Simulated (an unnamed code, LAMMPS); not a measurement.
## Relaxing amorphous 92HfO2-8Al2O3 (mol %) (76 atoms)

Aim: bring amorphous 92HfO2-8Al2O3 (mol %) (76 atoms) to a nearby minimum of the energy and see what moves.

Main program and level: unnamed code; Kohn-Sham DFT, PBE, PAW (set soft_2), plane waves.

### Step 1. The starting structure

The cell holds 76 atoms: 22 Hf, 4 Al and 50 O. Cell: a = 10.052 Å, b = 10.052 Å, c = 10.052 Å, α = 90.0°, β = 90.0°, γ = 90.0°. 76 atoms (22 Zr, 4 Al, 50 O) placed at random at 4.77 g/cm³, melted at 5000 K for 10 ps at fixed volume with the Morse and Coulomb pair potential with partial charges (Pedone, Malavasi, Menziani, Cormack and Segre, J. Phys. Chem. B 110, 11780 (2006)). Quenched from 5000 K to 300 K at 50 K/ps and fixed volume, held 5 ps, then minimised at fixed cell. Then Zr was replaced by Hf (the potential has no terms for the new elements, so the cell is a start for a DFT relaxation).

Before any run, some limits are plain. The quench rate of 50 K/ps far exceeds what a furnace or splat quench reaches, so expect more defects and frozen-in strain than in a real sample. The starting topology of bonds comes from the classical model. Only the Γ point is sampled in the main run, in a cell whose shortest periodic width is 10 Å. No spin–orbit coupling is included, so levels derived from the heavy atoms are approximate.

### Step 2. The classical run that made the cell

A classical potential makes the cell.

This step: classical MD, Morse and Coulomb pair potential with partial charges (Pedone, Malavasi, Menziani, Cormack and Segre, J. Phys. Chem. B 110, 11780 (2006)) (LAMMPS 22 Jul 2025 - Update 4).

Contents of in.lmp:

```
# melt-quench of Zr22Al4O50
units metal
atom_style charge
boundary p p p
region box block 0 10.0519 0 10.0519 0 10.0519
create_box 3 box
mass 1 91.2240   # Zr
mass 2 26.9815   # Al
mass 3 15.9990   # O
create_atoms 1 random 22 40971 NULL overlap 1.5 maxtry 2000
create_atoms 2 random 4 40978 NULL overlap 1.5 maxtry 2000
create_atoms 3 random 50 40985 NULL overlap 1.5 maxtry 2000
pair_style hybrid/overlay pedone 5.5 coul/long 8.0
pair_coeff * * coul/long
pair_coeff 1 3 pedone 0.206237 2.479675 2.436997 1   # Zr-O
pair_coeff 2 3 pedone 0.361581 1.900442 2.164818 0.9   # Al-O
pair_coeff 3 3 pedone 0.042395 1.379316 3.618701 22   # O-O
set type 1 charge 2.4
set type 2 charge 1.8
set type 3 charge -1.2
kspace_style pppm 1.0e-4
neigh_modify delay 0 every 1 check yes
thermo_style custom step time temp pe press density
thermo_modify norm yes
timestep 0.002
thermo 100
min_style cg
minimize 1e-4 1e-4 200 2000
reset_timestep 0
velocity all create 5000 40972 mom yes dist gaussian
fix lim all nve/limit 0.05
fix lan all langevin 5000 5000 0.2 40973 zero yes
thermo 500
run 1000 post no
# [... 10 lines left out ...]
thermo 1250
fix md all nvt temp 300 300 0.2
run 2500 post no
unfix md
thermo 100
min_style cg
minimize 0 1e-3 2000 20000
write_dump all custom glass.dump id type xs ys zs modify sort id
```

Run with:

```bash
$ lmp -in in.lmp -log none -nocite
```

Numbers of over 12 decimals in the logs are rounded to 6 here.

The program printed:

```text
LAMMPS (22 Jul 2025 - Update 4)
Created orthogonal box = (0 0 0) to (10.0519 10.0519 10.0519)
Created 22 atoms
Created 4 atoms
Created 50 atoms
PPPM initialization ...
  G vector (1/distance) = 0.3897722
  grid = 12 12 12
  estimated relative force accuracy = 4.5607501e-05
   Step          Time           Temp          PotEng         Press         Density
         0   0              0              1.9191671      1305732.7      4.76556
        62   0.124          0             -14.718939     -7546.3575      4.76556
Minimization stats:
  Stopping criterion = energy tolerance
  Energy initial, next-to-last, final =
      1.91916710195687  -14.7175421004943   -14.718939046414
  Force two-norm initial, final = 344.03238 2.1696559
  Iterations, force evaluations = 62 70
   Step          Time           Temp          PotEng         Press         Density
[... 12 lines left out ...]
[... 1 line left out ...]
   Step          Time           Temp          PotEng         Press         Density
[... 12 lines left out ...]
   Step          Time           Temp          PotEng         Press         Density
[... 2 lines left out ...]
     55000   110            313.88764     -14.972581     -56541.468      4.76556
     55500   111            294.89169     -14.967231     -56495.654      4.76556
   Step          Time           Temp          PotEng         Press         Density
     55500   111            294.89169     -14.967231     -56495.654      4.76556
     55510   111.02         294.89169     -15.011247     -62348.99       4.76556
Minimization stats:
  Stopping criterion = linesearch alpha is zero
  Energy initial, next-to-last, final =
     -14.9672308418295  -15.0112465877886  -15.0112465877886
  Force two-norm initial, final = 12.428973 0.69552455
  Iterations, force evaluations = 10 55
```

### Step 3. Single point at the start

A single point comes first, to see the forces before anything moves.

Contents of input.yaml:

```yaml
crystal:
  lattice:
    - [10.0519, 0.0, 0.0]
    - [0.0, 10.0519, 0.0]
    - [0.0, 0.0, 10.0519]
  atoms:
    - { symbol: Hf, position: [0.72722, 0.77655, 0.31111] }
    - { symbol: Hf, position: [0.65522, 0.47175, 0.527] }
    - { symbol: Hf, position: [0.1823, 0.74733, 0.85574] }
    - { symbol: Hf, position: [0.96775, 0.25992, 0.49886] }
    - { symbol: Hf, position: [0.66967, 0.07024, 0.50469] }
    - { symbol: Hf, position: [0.8289, 0.16569, 0.83371] }
    - { symbol: Hf, position: [0.0785, 0.61125, 0.39002] }
    - { symbol: Hf, position: [0.18294, 0.98102, 0.33718] }
    - { symbol: Hf, position: [0.43241, 0.82061, 0.05108] }
    - { symbol: Hf, position: [0.43716, 0.76602, 0.37841] }
    - { symbol: Hf, position: [0.93862, 0.63585, 0.08063] }
    - { symbol: Hf, position: [0.27218, 0.5172, 0.60174] }
    - { symbol: Hf, position: [0.18815, 0.22812, 0.84002] }
    - { symbol: Hf, position: [0.71198, 0.78863, 0.77372] }
    - { symbol: Hf, position: [0.97764, 0.92201, 0.57541] }
    - { symbol: Hf, position: [0.17853, 0.33844, 0.23158] }
    - { symbol: Hf, position: [0.35716, 0.9268, 0.68883] }
    - { symbol: Hf, position: [0.48653, 0.29323, 0.74932] }
    - { symbol: Hf, position: [0.9329, 0.97386, 0.03459] }
    - { symbol: Hf, position: [0.79028, 0.29573, 0.20834] }
    - { symbol: Hf, position: [0.35483, 0.44869, 0.99083] }
    - { symbol: Hf, position: [0.91348, 0.54634, 0.72252] }
    - { symbol: Al, position: [0.45716, 0.05109, 0.26881] }
    - { symbol: Al, position: [0.71786, 0.48655, 0.92784] }
    - { symbol: Al, position: [0.50907, 0.32328, 0.2779] }
    - { symbol: Al, position: [0.53817, 0.15566, 0.00846] }
    - { symbol: O, position: [0.45916, 0.43572, 0.5859] }
    - { symbol: O, position: [0.06169, 0.29412, 0.6865] }
    - { symbol: O, position: [0.55976, 0.78219, 0.90162] }
    - { symbol: O, position: [0.85777, 0.09721, 0.6354] }
    - { symbol: O, position: [0.16984, 0.40408, 0.43604] }
    - { symbol: O, position: [0.17571, 0.33608, 0.02293] }
    - { symbol: O, position: [0.80452, 0.9053, 0.45744] }
    - { symbol: O, position: [0.49939, 0.01689, 0.10088] }
    - { symbol: O, position: [0.3201, 0.70408, 0.69906] }
    - { symbol: O, position: [0.39288, 0.2379, 0.94461] }
    - { symbol: O, position: [0.29082, 0.63325, 0.42424] }
    - { symbol: O, position: [0.37671, 0.40463, 0.19728] }
    - { symbol: O, position: [0.3186, 0.90468, 0.89563] }
    - { symbol: O, position: [0.57422, 0.9321, 0.64968] }
    - { symbol: O, position: [0.07523, 0.08421, 0.47927] }
    - { symbol: O, position: [0.32759, 0.87202, 0.23046] }
    - { symbol: O, position: [0.51807, 0.17352, 0.37504] }
    - { symbol: O, position: [0.28886, 0.14987, 0.26627] }
    - { symbol: O, position: [0.33778, 0.92427, 0.4803] }
    - { symbol: O, position: [0.30051, 0.40841, 0.78435] }
    - { symbol: O, position: [0.57286, 0.93042, 0.35226] }
    - { symbol: O, position: [0.69912, 0.58514, 0.69445] }
    - { symbol: O, position: [0.64752, 0.40903, 0.33228] }
    - { symbol: O, position: [0.55001, 0.44248, 0.9049] }
    - { symbol: O, position: [0.80449, 0.4643, 0.0856] }
    - { symbol: O, position: [0.63719, 0.25915, 0.6091] }
    - { symbol: O, position: [0.89162, 0.7614, 0.67549] }
    - { symbol: O, position: [0.82384, 0.1565, 0.05272] }
    - { symbol: O, position: [0.07765, 0.81881, 0.41699] }
    - { symbol: O, position: [0.88744, 0.64074, 0.30632] }
    - { symbol: O, position: [0.07806, 0.58552, 0.59716] }
    - { symbol: O, position: [0.59219, 0.25576, 0.13846] }
    - { symbol: O, position: [0.82472, 0.82447, 0.13637] }
    - { symbol: O, position: [0.80877, 0.95276, 0.86485] }
    - { symbol: O, position: [0.102, 0.54751, 0.19353] }
    - { symbol: O, position: [0.14056, 0.89505, 0.70395] }
    - { symbol: O, position: [0.34155, 0.13828, 0.71266] }
    - { symbol: O, position: [0.54569, 0.72445, 0.20069] }
    - { symbol: O, position: [0.79698, 0.18244, 0.38508] }
    - { symbol: O, position: [0.05019, 0.02085, 0.19167] }
    - { symbol: O, position: [0.04773, 0.80226, 0.00203] }
    - { symbol: O, position: [0.60693, 0.66701, 0.44886] }
    - { symbol: O, position: [0.62114, 0.17122, 0.85949] }
    - { symbol: O, position: [0.80855, 0.64007, 0.90835] }
    - { symbol: O, position: [0.05892, 0.58017, 0.86906] }
    - { symbol: O, position: [0.82172, 0.37753, 0.82799] }
    - { symbol: O, position: [0.31783, 0.65094, 0.9931] }
    - { symbol: O, position: [0.98247, 0.31531, 0.28782] }
    - { symbol: O, position: [0.86058, 0.43466, 0.54385] }
    - { symbol: O, position: [0.02686, 0.10961, 0.89303] }
kpoints:
  mp_grid: { grid: [1, 1, 1] }
hamiltonian:
  xc: pbe
scf:
  occupations: { method: fermi_dirac, width: 0.025 }
output:
  forces: true
```

Run with:

```bash
$ dft run input.yaml --threads 4 --pin off --max-ram 8192MiB --backend cpu --events-out ev --progress --plain --runs-dir out
```

The program printed:

```text
Engine: dft, x86_64-unknown-linux-gnu
Pseudopotentials: kind: paw
Pseudopotential: Hf, paw, valence charge 26, recommended cutoff 420 eV (normal), Hf.paw
Pseudopotential: Al, paw, valence charge 3, recommended cutoff 420 eV (normal), Al.paw
Pseudopotential: O, paw, valence charge 6, recommended cutoff 420 eV (normal), O.paw
Functional definition: PBE
  parameter kappa = 0.804
  parameter beta = 0.066725
  exchange = pbe_x(kappa = kappa, mu = beta*pi^2/3)
  correlation = pbe_c(beta = beta)
Crystal: 76 atoms, lattice volume = 1015.651 Å³
Basis set: ecut = 420 eV, 19933 PW (Γ), exchange–correlation on 144×144×144 points (8 copies of the dense FFT grid, shifted against one another)
Bands: 518, of which v1, the nominal top of the filled ones, is band 442 counted from 1 (441 counted from 0)
Symmetry: 1 space group operations
Space group: P1 (ITA 1), of the structure as read, at distance tolerance 1.0e-4 Å
k-points: 1
Non-local potential: Hf, projectors of the file, l = 0: 3, l = 1: 2, l = 2: 2, l = 3: 3
Non-local potential: Al, projectors of the file, l = 0: 2, l = 1: 2, l = 2: 1
Non-local potential: O, projectors of the file, l = 0: 2, l = 1: 2, l = 2: 1
PAW form: soft (Blöchl's): semilocal exchange-correlation on the pseudo side does not see the compensation charge
PAW one-centre angular grid: Hf, 590 points (default); XC on 64 Gauss nodes
PAW one-centre angular grid: Al, 110 points (default); XC on 64 Gauss nodes
PAW one-centre angular grid: O, 110 points (default); XC on 64 Gauss nodes
Initial density: superposition of atomic densities (neutral atoms: chi_scale 0, normalization atom), corrected by the library's trained network
Initial wavefunctions: pseudopotential atomic-orbital guess
Functional: x = pbe(κ = 0.804, μ = 0.219515), c = pbe(β = 0.066725)
SCF iter   1: F=—  HF=-376511.112715 eV  |F-HF|=—  |Δ(HF+E_count)|=         —  Δρ=3.79e-3  dr2=1.54e-1  ethr=1.77e-3  ⟨swp⟩=4.0  Hψ=1616  notcnv=0  defer=45
preconditioner: auto → Resta (q_TF=auto, 2.666 Å⁻¹)  ε∞=5.0  [insulator: Δε(μ)=3.597 eV  Ē_g=16.933 eV  σ=0.025 eV  W_gap=1.00  n_scr=340 (ndim 8)  ℏωp=33.8 eV  f_vac=0.132  D(μ)=0.00/eV (n_scr^D=0)  ε∞_Penn≈5.0]
SCF iter   2: F=—  HF=-376511.096736 eV  |F-HF|=—  |Δ(HF+E_count)|=   1.60e-2  Δρ=1.89e-3  dr2=3.17e-2  ethr=1.75e-5  ⟨swp⟩=2.0  Hψ=954  notcnv=0  defer=72
SCF iter   3: F=—  HF=-376511.097485 eV  |F-HF|=—  |Δ(HF+E_count)|=   7.49e-4  Δρ=8.18e-4  dr2=9.80e-3  ethr=3.58e-6  ⟨swp⟩=2.0  Hψ=765  notcnv=0  defer=67
automatic band count: iteration 3 solves 513 bands in place of 518: the levels show a gap, and the empty bands left out lie too high to hold charge; the band table lists the bands solved (type scf.n_extra_bands for more)
SCF iter   4: F=—  HF=-376511.097490 eV  |F-HF|=—  |Δ(HF+E_count)|=   4.85e-6  Δρ=2.54e-4  dr2=8.38e-4  ethr=1.11e-6  ⟨swp⟩=2.0  Hψ=755  notcnv=0  defer=67
SCF iter   5: F=—  HF=-376511.097612 eV  |F-HF|=—  |Δ(HF+E_count)|=   1.22e-4  Δρ=1.51e-4  dr2=2.51e-4  ethr=9.48e-8  ⟨swp⟩=2.0  Hψ=887  notcnv=0  defer=67
SCF iter   6: F=—  HF=-376511.097631 eV  |F-HF|=—  |Δ(HF+E_count)|=   1.91e-5  Δρ=4.58e-5  dr2=2.44e-5  ethr=2.84e-8  ⟨swp⟩=2.0  Hψ=878  notcnv=0  defer=67
SCF iter   7: F=—  HF=-376511.099382 eV  |F-HF|=—  |Δ(HF+E_count)|=   1.75e-3  Δρ=2.95e-5  dr2=9.25e-6  ethr=2.76e-9  ⟨swp⟩=2.0  Hψ=952  notcnv=0  defer=67
SCF iter   8: F=—  HF=-376511.099384 eV  |F-HF|=—  |Δ(HF+E_count)|=   2.63e-6  Δρ=1.21e-5  dr2=1.66e-6  ethr=1.05e-9  ⟨swp⟩=2.0  Hψ=888  notcnv=0  defer=67
SCF iter   9: F=—  HF=-376511.099385 eV  |F-HF|=—  |Δ(HF+E_count)|=   1.10e-6  Δρ=4.81e-6  dr2=2.69e-7  ethr=1.87e-10  ⟨swp⟩=2.0  Hψ=888  notcnv=0  defer=67
SCF iter  10: F=—  HF=-376511.099386 eV  |F-HF|=—  |Δ(HF+E_count)|=   1.70e-7  Δρ=3.49e-6  dr2=1.20e-7  ethr=1.13e-11  ⟨swp⟩=4.0  Hψ=1707  notcnv=0
SCF iter  11: F=-376511.099386 eV  HF=-376511.099386 eV  |F-HF|=7.92e-9  |Δ(HF+E_count)|=   2.48e-8  Δρ=1.23e-6  dr2=1.83e-8  ethr=1.13e-11  ⟨swp⟩=4.0  Hψ=1698  notcnv=0
SCF 1 converged in 11 iterations: F = -376511.099386 eV  dr2 = 1.83e-8
  greatest PAW one-centre occupation: 0.999 electrons in one spin orbital (limit 2), on the Hf atom at site 8 (counted from 0), in its partial waves of l = 0
SCF converged after 11 iterations
Free energy (F): -376511.099386 eV
Harris-Foulkes:  -376511.099386 eV  (|F-HF|=7.92e-9)
Internal energy: -376511.099386 eV  (E = F + TS)
E sigma→0 (E₀):  -376511.099386 eV
Fermi energy:    12.344848 eV
--- Per-component energies (eV) ---
  E_band       = -3083.755470
  E_kinetic    = 18034.395017
  E_local      = -165291.921672  (includes V_loc(G=0)·N_el)
  E_nonlocal   = -24918.421762
  E_hartree    = 75074.991333
  E_xc         = -10421.126725
  E_vxc        = -10641.704037  (∫ρ·V_xc dr)
  E_paw        = -162154.310505  (= ΣΔE_a)
  E_vpaw       = 29583.797885  (= ΣTr[D̂ρ^β])
  E_aug_tail   = 0.123208  (compensation charges beyond the density's cutoff)
  E_ewald      = -106834.828281
  E_smearing   = -0.000000  (= −TS)
  E_closure    = -0.000000  (closes the sum)
  Σ components = -376511.099386   (vs F -376511.099386, Δ=0.00e0)
--- Forces (eV/Å), atoms counted from 1 ---
  atom   1  Hf     1.05739284     0.30468655    -0.08829866
  atom   2  Hf     0.03129380     0.21871250     0.41896114
  atom   3  Hf    -0.83050278    -0.41314774    -0.27399237
  atom   4  Hf     0.40313267    -0.13929574     0.18686940
  atom   5  Hf    -0.18011013     0.18683333    -0.55201403
  atom   6  Hf    -0.04346751     0.75471968    -0.69627966
  atom   7  Hf    -0.80940717     0.74259416    -0.38410239
  atom   8  Hf    -1.79231440     0.78063822    -1.28339600
  atom   9  Hf     1.17367817    -0.56564108    -1.51408411
  atom  10  Hf    -0.50479502    -0.35860851     0.29392077
  atom  11  Hf     0.18187118     0.77411839     0.38891104
  atom  12  Hf     0.16675668     0.97948041     0.20500354
  atom  13  Hf    -1.47648365    -0.46606394    -0.78960802
  atom  14  Hf    -1.60403953     1.09739413     0.71408963
[...]
atom  75  O     -0.18178542    -0.14656445    -0.06261321
  atom  76  O      0.43837804     0.39433571    -0.10685322
  max |Σ_I F_I| component: 6.69e-5 eV/Å
```

Elapsed: 11 s, on 4 threads of Intel Xeon 6975P-C (Granite Rapids), shared host; peak memory 1.7 GiB.

Reading the cycles: dr2 is the Hartree energy of the density residual (eV), the measure of convergence; HF is the Harris–Foulkes estimate of the energy, which meets the free energy F at convergence.

Read from the output:

| Item | Value |
| --- | --- |
| free energy | -376511.0994 eV |
| free energy per atom | -4954.0934 eV/atom |
| SCF cycles | 11 |
| r.m.s. force component | 0.478 eV/Å |
| longest force | 2.339 eV/Å |
| Fermi energy | 12.34 eV |

The r.m.s. force component of 0.48 eV/Å sets the starting point.

Neighbours are counted within 2.82 Å (O-Hf), 2.19 Å (O-Al).

Length of the force by element and coordination:

```
element  coordination  atoms  mean length of the force (eV/Å)  spread   least   most
     Al           all      4                            0.744   0.164   0.610   1.02
     Hf           all     22                             1.11   0.577   0.466   2.34
     Hf             6     17                             1.22   0.600   0.474   2.34
     Hf             7      5                            0.725   0.221   0.466   1.07
      O           all     50                            0.474   0.285  0.0799   1.10
      O             2      3                            0.635    0.12   0.472  0.756
      O             3     41                            0.466   0.301  0.0799   1.10
      O             4      6                            0.453   0.188   0.203  0.802
```

(Continued in part 2 of 4.)

[Logs are printed without paths, hosts, clocks, repeated set-up lines and the standing remarks that a program may print on its own settings, such as how far it seeks lower states.]

[Hosts, paths, dates, database ids (printed as entryN), source tags and the programs' standing remarks are cut or masked in the printed files.]
